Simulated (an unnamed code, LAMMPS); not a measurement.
# Glassy 29TiO2-71Al2O3 (mol %) (137 atoms) in motion

Aim: follow glassy 29TiO2-71Al2O3 (mol %) (137 atoms) for a short time with forces from DFT, then look at structure and electrons in the last frame.

Method: Kohn-Sham DFT, PBE, PAW (set soft_2), plane waves, in the unnamed code.

### 1. The structure

The cell holds 137 atoms: 9 Ti, 44 Al and 84 O. Its edges and angles: a = 11.468 Å, b = 11.468 Å, c = 11.468 Å, α = 90.0°, β = 90.0°, γ = 90.0°. 137 atoms (9 Ti, 44 Al, 84 O) placed at random at 3.12 g/cm³, melted at 4000 K for 10 ps at fixed volume with the Morse and Coulomb pair potential with partial charges (Pedone, Malavasi, Menziani, Cormack and Segre, J. Phys. Chem. B 110, 11780 (2006)). Quenched from 4000 K to 300 K at 300 K/ps and fixed volume, held 10 ps at zero pressure.

Limits known from the start: The quench rate of 300 K/ps is many orders above laboratory rates, so the cell is likely richer in defects and strain than a real sample. The starting topology of bonds comes from the classical model. Only the Γ point is sampled, in a cell whose shortest periodic width is 11 Å.

### 2. Making the structure

A classical potential supplies the starting structure, since it reaches far longer times than DFT.

This step: classical MD, Morse and Coulomb pair potential with partial charges (Pedone, Malavasi, Menziani, Cormack and Segre, J. Phys. Chem. B 110, 11780 (2006)) (LAMMPS 22 Jul 2025 - Update 4).

The input, in.lmp:

```
# melt-quench of Ti9Al44O84
units metal
atom_style charge
boundary p p p
region box block 0 11.6433 0 11.6433 0 11.6433
create_box 3 box
mass 1 47.8670   # Ti
mass 2 26.9815   # Al
mass 3 15.9990   # O
create_atoms 1 random 9 154481 NULL overlap 1.5 maxtry 2000
create_atoms 2 random 44 154488 NULL overlap 1.5 maxtry 2000
create_atoms 3 random 84 154495 NULL overlap 1.5 maxtry 2000
pair_style hybrid/overlay pedone 5.5 coul/long 8.0
pair_coeff * * coul/long
pair_coeff 1 3 pedone 0.024235 2.254703 2.708943 1   # Ti-O
pair_coeff 2 3 pedone 0.361581 1.900442 2.164818 0.9   # Al-O
pair_coeff 3 3 pedone 0.042395 1.379316 3.618701 22   # O-O
set type 1 charge 2.4
set type 2 charge 1.8
set type 3 charge -1.2
kspace_style pppm 1.0e-4
neigh_modify delay 0 every 1 check yes
thermo_style custom step time temp pe press density
thermo_modify norm yes
timestep 0.002
thermo 100
min_style cg
minimize 1e-4 1e-4 200 2000
reset_timestep 0
velocity all create 4000 154482 mom yes dist gaussian
fix lim all nve/limit 0.05
fix lan all langevin 4000 4000 0.2 154483 zero yes
thermo 500
run 1000 post no
# [... 7 lines left out ...]
fix md all nvt temp 4000 300 0.2
run 6167 post no
unfix md
thermo 1666
fix md all npt temp 300 300 0.2 iso 0 0 2
run 5000 post no
unfix md
write_dump all custom glass.dump id type xs ys zs modify sort id
```

Started as:

```bash
lmp -in in.lmp -log none -nocite
```

Numbers of over 12 decimals in the logs are rounded to 6 here.

The log of the run:

```text
LAMMPS (22 Jul 2025 - Update 4)
Created orthogonal box = (0 0 0) to (11.6433 11.6433 11.6433)
Created 9 atoms
Created 44 atoms
Created 84 atoms
PPPM initialization ...
  G vector (1/distance) = 0.37625648
  grid = 12 12 12
  estimated relative force accuracy = 7.859375e-05
   Step          Time           Temp          PotEng         Press         Density
         0   0              0             -2.6549294      907082.73      3.1159603
        77   0.154          0             -13.812769     -26995.457      3.1159603
Loop for 77 steps with 137 atoms
Minimization stats:
  Stopping criterion = energy tolerance
[... 17 lines left out ...]
[... 1 line left out ...]
Loop for 5000 steps with 137 atoms
   Step          Time           Temp          PotEng         Press         Density
[... 12 lines left out ...]
Loop for 6167 steps with 137 atoms
   Step          Time           Temp          PotEng         Press         Density
[... 1 line left out ...]
     13328   26.656         315.8094      -13.890667     -9798.8399      3.2438323
     14994   29.988         302.05347     -13.895225     -662.2195       3.2611837
     16660   33.32          378.5757      -13.892343     -13474.513      3.2461717
     17167   34.334         314.02481     -13.888855      2676.3326      3.2610359
Loop for 5000 steps with 137 atoms
```

### 3. Dynamics started at 300 K

A Langevin thermostat couples each atom to a heat bath, at the price of damped dynamics. The time step is 1.0 fs.

The input, input.yaml:

```yaml
crystal:
  lattice:
    - [11.46801, 0.0, 0.0]
    - [0.0, 11.46801, 0.0]
    - [0.0, 0.0, 11.46801]
  atoms:
    - { symbol: Ti, position: [0.44636, 0.80996, 0.40423] }
    - { symbol: Ti, position: [0.35196, 0.53261, 0.8367] }
    - { symbol: Ti, position: [0.143, 0.77369, 0.44239] }
    - { symbol: Ti, position: [0.78801, 0.45916, 0.56473] }
    - { symbol: Ti, position: [0.24947, 0.36501, 0.06092] }
    - { symbol: Ti, position: [0.83651, 0.75427, 0.54722] }
    - { symbol: Ti, position: [0.34705, 0.0984, 0.17453] }
    - { symbol: Ti, position: [0.44775, 0.50907, 0.32797] }
    - { symbol: Ti, position: [0.98311, 0.94497, 0.20459] }
    - { symbol: Al, position: [0.41451, 0.63999, 0.07069] }
    - { symbol: Al, position: [0.01426, 0.16218, 0.61508] }
    - { symbol: Al, position: [0.81618, 0.56459, 0.1851] }
    - { symbol: Al, position: [0.93485, 0.52048, 0.78503] }
    - { symbol: Al, position: [0.73841, 0.07176, 0.18183] }
    - { symbol: Al, position: [0.73417, 0.74201, 0.79584] }
    - { symbol: Al, position: [0.14277, 0.73984, 0.92897] }
    - { symbol: Al, position: [0.59961, 0.45911, 0.10892] }
    - { symbol: Al, position: [0.74244, 0.50381, 0.91774] }
    - { symbol: Al, position: [0.19813, 0.56285, 0.2265] }
    - { symbol: Al, position: [0.7387, 0.96358, 0.94877] }
    - { symbol: Al, position: [0.64476, 0.72047, 0.04262] }
    - { symbol: Al, position: [0.61014, 0.12731, 0.61409] }
    - { symbol: Al, position: [0.50971, 0.93407, 0.08453] }
    - { symbol: Al, position: [0.66985, 0.98355, 0.43059] }
    - { symbol: Al, position: [0.39646, 0.80315, 0.9039] }
    - { symbol: Al, position: [0.3561, 0.76019, 0.64492] }
    - { symbol: Al, position: [0.2312, 0.93907, 0.80889] }
    - { symbol: Al, position: [0.49494, 0.31389, 0.47898] }
    - { symbol: Al, position: [0.00164, 0.51459, 0.03935] }
    - { symbol: Al, position: [0.12615, 0.05895, 0.3815] }
    - { symbol: Al, position: [0.41208, 0.1512, 0.74811] }
    - { symbol: Al, position: [0.24703, 0.33651, 0.387] }
    [... 99 atom lines left out ...]
    - { symbol: O, position: [0.42625, 0.66048, 0.91894] }
    - { symbol: O, position: [0.02906, 0.59774, 0.69689] }
    - { symbol: O, position: [0.16991, 0.3705, 0.51624] }
    - { symbol: O, position: [0.59433, 0.77837, 0.75138] }
    - { symbol: O, position: [0.31379, 0.07164, 0.84152] }
    - { symbol: O, position: [0.33488, 0.27405, 0.15356] }
kpoints:
  mp_grid: { grid: [1, 1, 1] }
hamiltonian:
  xc: pbe
scf:
  occupations: { method: fermi_dirac, width: 0.05 }
output:
  forces: true
md:
  timestep: 1.0
  n_steps: 122
  ensemble: nvt_langevin
  temperature: 300
  initial_velocities: maxwell_boltzmann
  seed: 4645
```

Started as:

```bash
dft run input.yaml --threads 4 --pin off --max-ram 8192MiB --backend cpu --events-out ev --progress --plain --runs-dir out
```

The log of the run:

```text
Warning: md: disabling space-group detection — thermal motion breaks the input geometry's symmetry, so no spatial operation reduces the k-mesh or symmetrises the density; time reversal is kept, so that k and −k are solved as one point where they differ and the mesh holds both, and exact exchange and, on two spinor components, a DFT+U term hold to it where the run has them: [...]
Engine: dft, aarch64-unknown-linux-gnu
Pseudopotentials: kind: paw
Pseudopotential: Ti, paw, valence charge 12, recommended cutoff 420 eV (normal), Ti.paw
Pseudopotential: Al, paw, valence charge 3, recommended cutoff 420 eV (normal), Al.paw
Pseudopotential: O, paw, valence charge 6, recommended cutoff 420 eV (normal), O.paw
[... 5 lines on functional and potentials left out ...]
Crystal: 137 atoms, lattice volume = 1508.218 Å³
Basis set: ecut = 420 eV, 29423 PW (Γ), exchange–correlation on 160×160×160 points (8 copies of the dense FFT grid, shifted against one another)
Bands: 509, of which v1, the nominal top of the filled ones, is band 372 counted from 1 (371 counted from 0)
Symmetry: 1 space group operations
k-points: 1
[... 7 lines on functional and potentials left out ...]
Initial density: superposition of atomic densities (neutral atoms: chi_scale 0, normalization atom), corrected by the library's trained network
Initial wavefunctions: pseudopotential atomic-orbital guess
Functional: x = pbe(κ = 0.804, μ = 0.219515), c = pbe(β = 0.066725)
SCF iter   1: F=—  HF=-93978.601091 eV  |F-HF|=—  |Δ(HF+E_count)|=         —  Δρ=3.50e-3  dr2=1.79e-1  ethr=1.77e-3  ⟨swp⟩=6.0  Hψ=2206  notcnv=0  defer=36
preconditioner: auto → Resta (q_TF=auto, 2.425 Å⁻¹)  ε∞=4.2  [insulator: Δε(μ)=2.496 eV  Ē_g=13.909 eV  σ=0.050 eV  W_gap=1.00  n_scr=364 (ndim 8)  ℏωp=24.8 eV  f_vac=0.055  D(μ)=0.00/eV (n_scr^D=0)  ε∞_Penn≈4.2]
SCF iter   2: F=—  HF=-93978.581007 eV  |F-HF|=—  |Δ(HF+E_count)|=   2.01e-2  Δρ=1.79e-3  dr2=4.09e-2  ethr=2.41e-5  ⟨swp⟩=2.0  Hψ=809  notcnv=0  defer=114
SCF iter   3: F=—  HF=-93978.584619 eV  |F-HF|=—  |Δ(HF+E_count)|=   3.61e-3  Δρ=9.01e-4  dr2=1.55e-2  ethr=5.49e-6  ⟨swp⟩=4.0  Hψ=741  notcnv=0  defer=114
SCF iter   4: F=—  HF=-93978.585313 eV  |F-HF|=—  |Δ(HF+E_count)|=   6.94e-4  Δρ=4.93e-4  dr2=4.56e-3  ethr=2.09e-6  ⟨swp⟩=3.0  Hψ=762  notcnv=0  defer=114
SCF iter   5: F=—  HF=-93978.584739 eV  |F-HF|=—  |Δ(HF+E_count)|=   5.74e-4  Δρ=1.70e-4  dr2=4.46e-4  ethr=6.13e-7  ⟨swp⟩=2.0  Hψ=969  notcnv=0  defer=119
SCF iter   6: F=—  HF=-93978.584859 eV  |F-HF|=—  |Δ(HF+E_count)|=   1.20e-4  Δρ=9.72e-5  dr2=1.41e-4  ethr=6.00e-8  ⟨swp⟩=2.0  Hψ=740  notcnv=0  defer=119
SCF iter   7: F=—  HF=-93978.584882 eV  |F-HF|=—  |Δ(HF+E_count)|=   2.34e-5  Δρ=3.75e-5  dr2=2.36e-5  ethr=1.89e-8  ⟨swp⟩=2.0  Hψ=744  notcnv=0  defer=119
SCF iter   8: F=—  HF=-93978.584410 eV  |F-HF|=—  |Δ(HF+E_count)|=   4.72e-4  Δρ=1.80e-5  dr2=5.33e-6  ethr=3.18e-9  ⟨swp⟩=2.0  Hψ=754  notcnv=0  defer=119
SCF iter   9: F=—  HF=-93978.584413 eV  |F-HF|=—  |Δ(HF+E_count)|=   2.54e-6  Δρ=8.37e-6  dr2=1.18e-6  ethr=7.17e-10  ⟨swp⟩=2.0  Hψ=744  notcnv=0  defer=119
SCF iter  10: F=—  HF=-93978.584413 eV  |F-HF|=—  |Δ(HF+E_count)|=   7.46e-7  Δρ=4.70e-6  dr2=3.80e-7  ethr=1.59e-10  ⟨swp⟩=2.0  Hψ=729  notcnv=0  defer=119
SCF iter  11: F=-93978.584413 eV  HF=-93978.584413 eV  |F-HF|=1.09e-8  |Δ(HF+E_count)|=   1.20e-7  Δρ=1.88e-6  dr2=5.54e-8  ethr=1.34e-11  ⟨swp⟩=2.0  Hψ=1613  notcnv=0
SCF 1 converged in 11 iterations: F = -93978.584413 eV  dr2 = 5.54e-8
  greatest PAW one-centre occupation: 0.999 electrons in one spin orbital (limit 2), on the Ti atom at site 1 (counted from 0), in its partial waves of l = 0
md step     0: t =     0.00 fs  T =   297.8 K  F+E_penalty+E_count = -93978.58441340 eV  E_kin = 5.273808 eV  (11 SCF iters)
[... from here on, the SCF cycles and remarks between the steps are left out ...]
md step     1: t =     1.00 fs  T =   288.7 K  F+E_penalty+E_count = -93978.41511389 eV  E_kin = 5.111777 eV  (9 SCF iters)
md step     2: t =     2.00 fs  T =   286.1 K  F+E_penalty+E_count = -93978.37968136 eV  E_kin = 5.067038 eV  (9 SCF iters)
md step     3: t =     3.00 fs  T =   292.9 K  F+E_penalty+E_count = -93978.48092605 eV  E_kin = 5.187312 eV  (9 SCF iters)
md step     4: t =     4.00 fs  T =   299.3 K  F+E_penalty+E_count = -93978.71016510 eV  E_kin = 5.299803 eV  (9 SCF iters)
md step     5: t =     5.00 fs  T =   322.7 K  F+E_penalty+E_count = -93979.04032340 eV  E_kin = 5.714229 eV  (7 SCF iters)
md step     6: t =     6.00 fs  T =   336.7 K  F+E_penalty+E_count = -93979.42568460 eV  E_kin = 5.962812 eV  (7 SCF iters)
md step     7: t =     7.00 fs  T =   350.1 K  F+E_penalty+E_count = -93979.83708700 eV  E_kin = 6.199545 eV  (7 SCF iters)
md step     8: t =     8.00 fs  T =   366.5 K  F+E_penalty+E_count = -93980.25371232 eV  E_kin = 6.489335 eV  (7 SCF iters)
md step     9: t =     9.00 fs  T =   392.1 K  F+E_penalty+E_count = -93980.64717744 eV  E_kin = 6.944312 eV  (7 SCF iters)
md step    10: t =    10.00 fs  T =   410.9 K  F+E_penalty+E_count = -93980.99851782 eV  E_kin = 7.277024 eV  (9 SCF iters)
md step    11: t =    11.00 fs  T =   420.6 K  F+E_penalty+E_count = -93981.28870389 eV  E_kin = 7.448548 eV  (7 SCF iters)
md step    12: t =    12.00 fs  T =   427.1 K  F+E_penalty+E_count = -93981.49910545 eV  E_kin = 7.562787 eV  (7 SCF iters)
md step    13: t =    13.00 fs  T =   429.9 K  F+E_penalty+E_count = -93981.63655184 eV  E_kin = 7.613606 eV  (7 SCF iters)
md step    14: t =    14.00 fs  T =   436.6 K  F+E_penalty+E_count = -93981.70881316 eV  E_kin = 7.731965 eV  (7 SCF iters)
md step    15: t =    15.00 fs  T =   442.8 K  F+E_penalty+E_count = -93981.72252084 eV  E_kin = 7.840560 eV  (7 SCF iters)
md step    16: t =    16.00 fs  T =   427.1 K  F+E_penalty+E_count = -93981.69289970 eV  E_kin = 7.563276 eV  (7 SCF iters)
md step    17: t =    17.00 fs  T =   416.7 K  F+E_penalty+E_count = -93981.62360141 eV  E_kin = 7.378931 eV  (7 SCF iters)
md step    18: t =    18.00 fs  T =   414.6 K  F+E_penalty+E_count = -93981.52754393 eV  E_kin = 7.342789 eV  (7 SCF iters)
md step    19: t =    19.00 fs  T =   406.1 K  F+E_penalty+E_count = -93981.43703602 eV  E_kin = 7.191249 eV  (7 SCF iters)
md step    20: t =    20.00 fs  T =   397.9 K  F+E_penalty+E_count = -93981.37018641 eV  E_kin = 7.047142 eV  (9 SCF iters)
md step    21: t =    21.00 fs  T =   394.1 K  F+E_penalty+E_count = -93981.31753847 eV  E_kin = 6.978867 eV  (7 SCF iters)
md step    22: t =    22.00 fs  T =   392.4 K  F+E_penalty+E_count = -93981.28804550 eV  E_kin = 6.948857 eV  (7 SCF iters)
md step    23: t =    23.00 fs  T =   386.2 K  F+E_penalty+E_count = -93981.28602595 eV  E_kin = 6.838705 eV  (7 SCF iters)
[...]
md step   115: t =   115.00 fs  T =   355.4 K  F+E_penalty+E_count = -93982.54107976 eV  E_kin = 6.293080 eV  (7 SCF iters)
md step   116: t =   116.00 fs  T =   358.2 K  F+E_penalty+E_count = -93982.52024231 eV  E_kin = 6.343764 eV  (7 SCF iters)
md step   117: t =   117.00 fs  T =   355.5 K  F+E_penalty+E_count = -93982.48702232 eV  E_kin = 6.294647 eV  (7 SCF iters)
md step   118: t =   118.00 fs  T =   354.4 K  F+E_penalty+E_count = -93982.44654090 eV  E_kin = 6.275527 eV  (7 SCF iters)
md step   119: t =   119.00 fs  T =   352.2 K  F+E_penalty+E_count = -93982.39946554 eV  E_kin = 6.236546 eV  (7 SCF iters)
md step   120: t =   120.00 fs  T =   348.3 K  F+E_penalty+E_count = -93982.34989687 eV  E_kin = 6.167390 eV  (9 SCF iters)
md step   121: t =   121.00 fs  T =   338.5 K  F+E_penalty+E_count = -93982.30731340 eV  E_kin = 5.994865 eV  (7 SCF iters)
md step   122: t =   122.00 fs  T =   331.9 K  F+E_penalty+E_count = -93982.27672905 eV  E_kin = 5.878315 eV  (9 SCF iters)
SCF converged after 9 iterations
Free energy (F): -93982.276729 eV
Harris-Foulkes:  -93982.276729 eV  (|F-HF|=1.16e-10)
Internal energy: -93982.276729 eV  (E = F + TS)
E sigma→0 (E₀):  -93982.276729 eV
Fermi energy:    7.070200 eV
--- Per-component energies (eV) ---
  E_band       = -2979.560432
  E_kinetic    = 18540.828637
  E_local      = -48402.741813  (includes V_loc(G=0)·N_el)
  E_nonlocal   = 4491.308017
  E_hartree    = 18764.035164
  E_xc         = -8923.220366
  E_vxc        = -10411.211103  (∫ρ·V_xc dr)
  E_paw        = -43303.178631  (= ΣΔE_a)
  E_vpaw       = -4726.026231  (= ΣTr[D̂ρ^β])
  E_aug_tail   = 0.211627  (compensation charges beyond the density's cutoff)
  E_ewald      = -35149.519364
  E_smearing   = -0.000000  (= −TS)
  E_closure    = -0.000000  (closes the sum)
  Σ components = -93982.276729   (vs F -93982.276729, Δ=0.00e0)
--- Forces (eV/Å), atoms counted from 1 ---
  atom   1  Ti    -0.83654245    -1.29875447     1.09064372
  atom   2  Ti     0.33275679     0.42570998     0.15452926
  atom   3  Ti     0.45458068     0.39793339     0.33926472
  atom   4  Ti     2.43486133    -0.17970544     0.35154921
  atom   5  Ti     0.24111050    -1.58721763     0.84741212
  atom   6  Ti     2.12537478    -0.07154839     0.52333100
  atom   7  Ti     0.22305112     1.06215573     0.38532003
  atom   8  Ti    -1.19455297    -1.03468914     0.63200150
  atom   9  Ti    -0.04154843     2.35738546    -0.24835527
  atom  10  Al     0.52108567     1.84492287     0.26024370
  atom  11  Al     0.64962828     1.00895869     0.02516039
  atom  12  Al     0.67616106     0.17867161    -0.06674816
  atom  13  Al    -0.14630357     0.59220509    -0.99760602
  atom  14  Al     0.67131014    -0.76694178    -0.43855875
[...]
atom 136  O      0.10341864     0.63339167    -0.31902479
  atom 137  O     -0.30432145     0.00119177    -0.70383568
  max |Σ_I F_I| component: 5.37e-5 eV/Å
--- MD trajectory: 122 steps, t = 0.0 → 122.0 fs ---
  final state: T = 331.9 K   F+E_penalty+E_count = -93982.27672905 eV   E_kin = 5.878315 eV
```

Wall time 30 min (4 threads of Arm Neoverse V2, shared host); peak memory 2.5 GiB.

In the SCF lines HF is the Harris–Foulkes energy and dr2 the Hartree energy of the density residual, in eV; the loop may stop once dr2 is under the threshold and the program's other checks hold. Hψ counts applications of the Hamiltonian.

The program notes that it switched symmetry off.

The trajectory, sampled:

```tsv
time (fs)	T (K)	potential (meV/atom)
0.0	298	0.0
8.0	366	-12.2
16.0	427	-22.7
24.0	390	-19.8
33.0	358	-17.4
41.0	353	-17.7
49.0	382	-24.4
57.0	354	-21.6
65.0	350	-22.6
73.0	363	-25.5
81.0	396	-28.9
89.0	350	-24.9
98.0	351	-24.8
106.0	381	-28.3
114.0	362	-29.0
122.0	332	-27.0
```

Mean square displacement from the first frame to the last: Ti 0.033 Å², Al 0.037 Å², O 0.049 Å².

Table of mean square displacement by time lag:

```tsv
time lag (fs)	Al (Å²)	O (Å²)	Ti (Å²)
1.0	3.4e-5	5.6e-5	1.9e-5
3.0	3.0e-4	5.0e-4	1.7e-4
6.0	0.00118	0.00195	6.8e-4
8.0	0.00206	0.00338	0.00119
13.0	0.00502	0.00807	0.00296
16.0	0.00713	0.0113	0.00429
18.0	0.00861	0.0135	0.00526
21.0	0.0108	0.0166	0.00678
23.0	0.0123	0.0186	0.00783
26.0	0.0144	0.0213	0.00942
28.0	0.0156	0.0230	0.0105
33.0	0.0184	0.0265	0.0131
36.0	0.0198	0.0284	0.0146
38.0	0.0207	0.0296	0.0155
41.0	0.0218	0.0313	0.0169
43.0	0.0225	0.0324	0.0179
46.0	0.0234	0.0341	0.0192
48.0	0.0239	0.0351	0.0200
53.0	0.0251	0.0374	0.0218
56.0	0.0258	0.0385	0.0228
58.0	0.0262	0.0392	0.0235
61.0	0.0269	0.0400	0.0243
```

Over the second half of 122 fs the temperature averages 358 K with swings of 16 K r.m.s. From first frame to last O has the largest mean square displacement, 0.049 Å² at the end; the farthest move is 0.68 Å. The mean temperature of 358 K lies well off the 300 K of the input, so the thermostat hasn't yet brought the run to equilibrium. The count of bonds goes from 239 in the first frame to 249 in the last, by one set of cutoffs: 1 pairs passed out of them and 11 came within. The run spans 0.12 ps, too short for its means to be equilibrium values.

(Part 1 of 2 ends here.)

[Logs are printed without paths, hosts, clocks, repeated set-up lines and the standing remarks that a program may print on its own settings, such as how far it seeks lower states.]

[Hosts, paths, dates, database ids (printed as entryN), source tags and the programs' standing remarks are cut or masked in the printed files.]
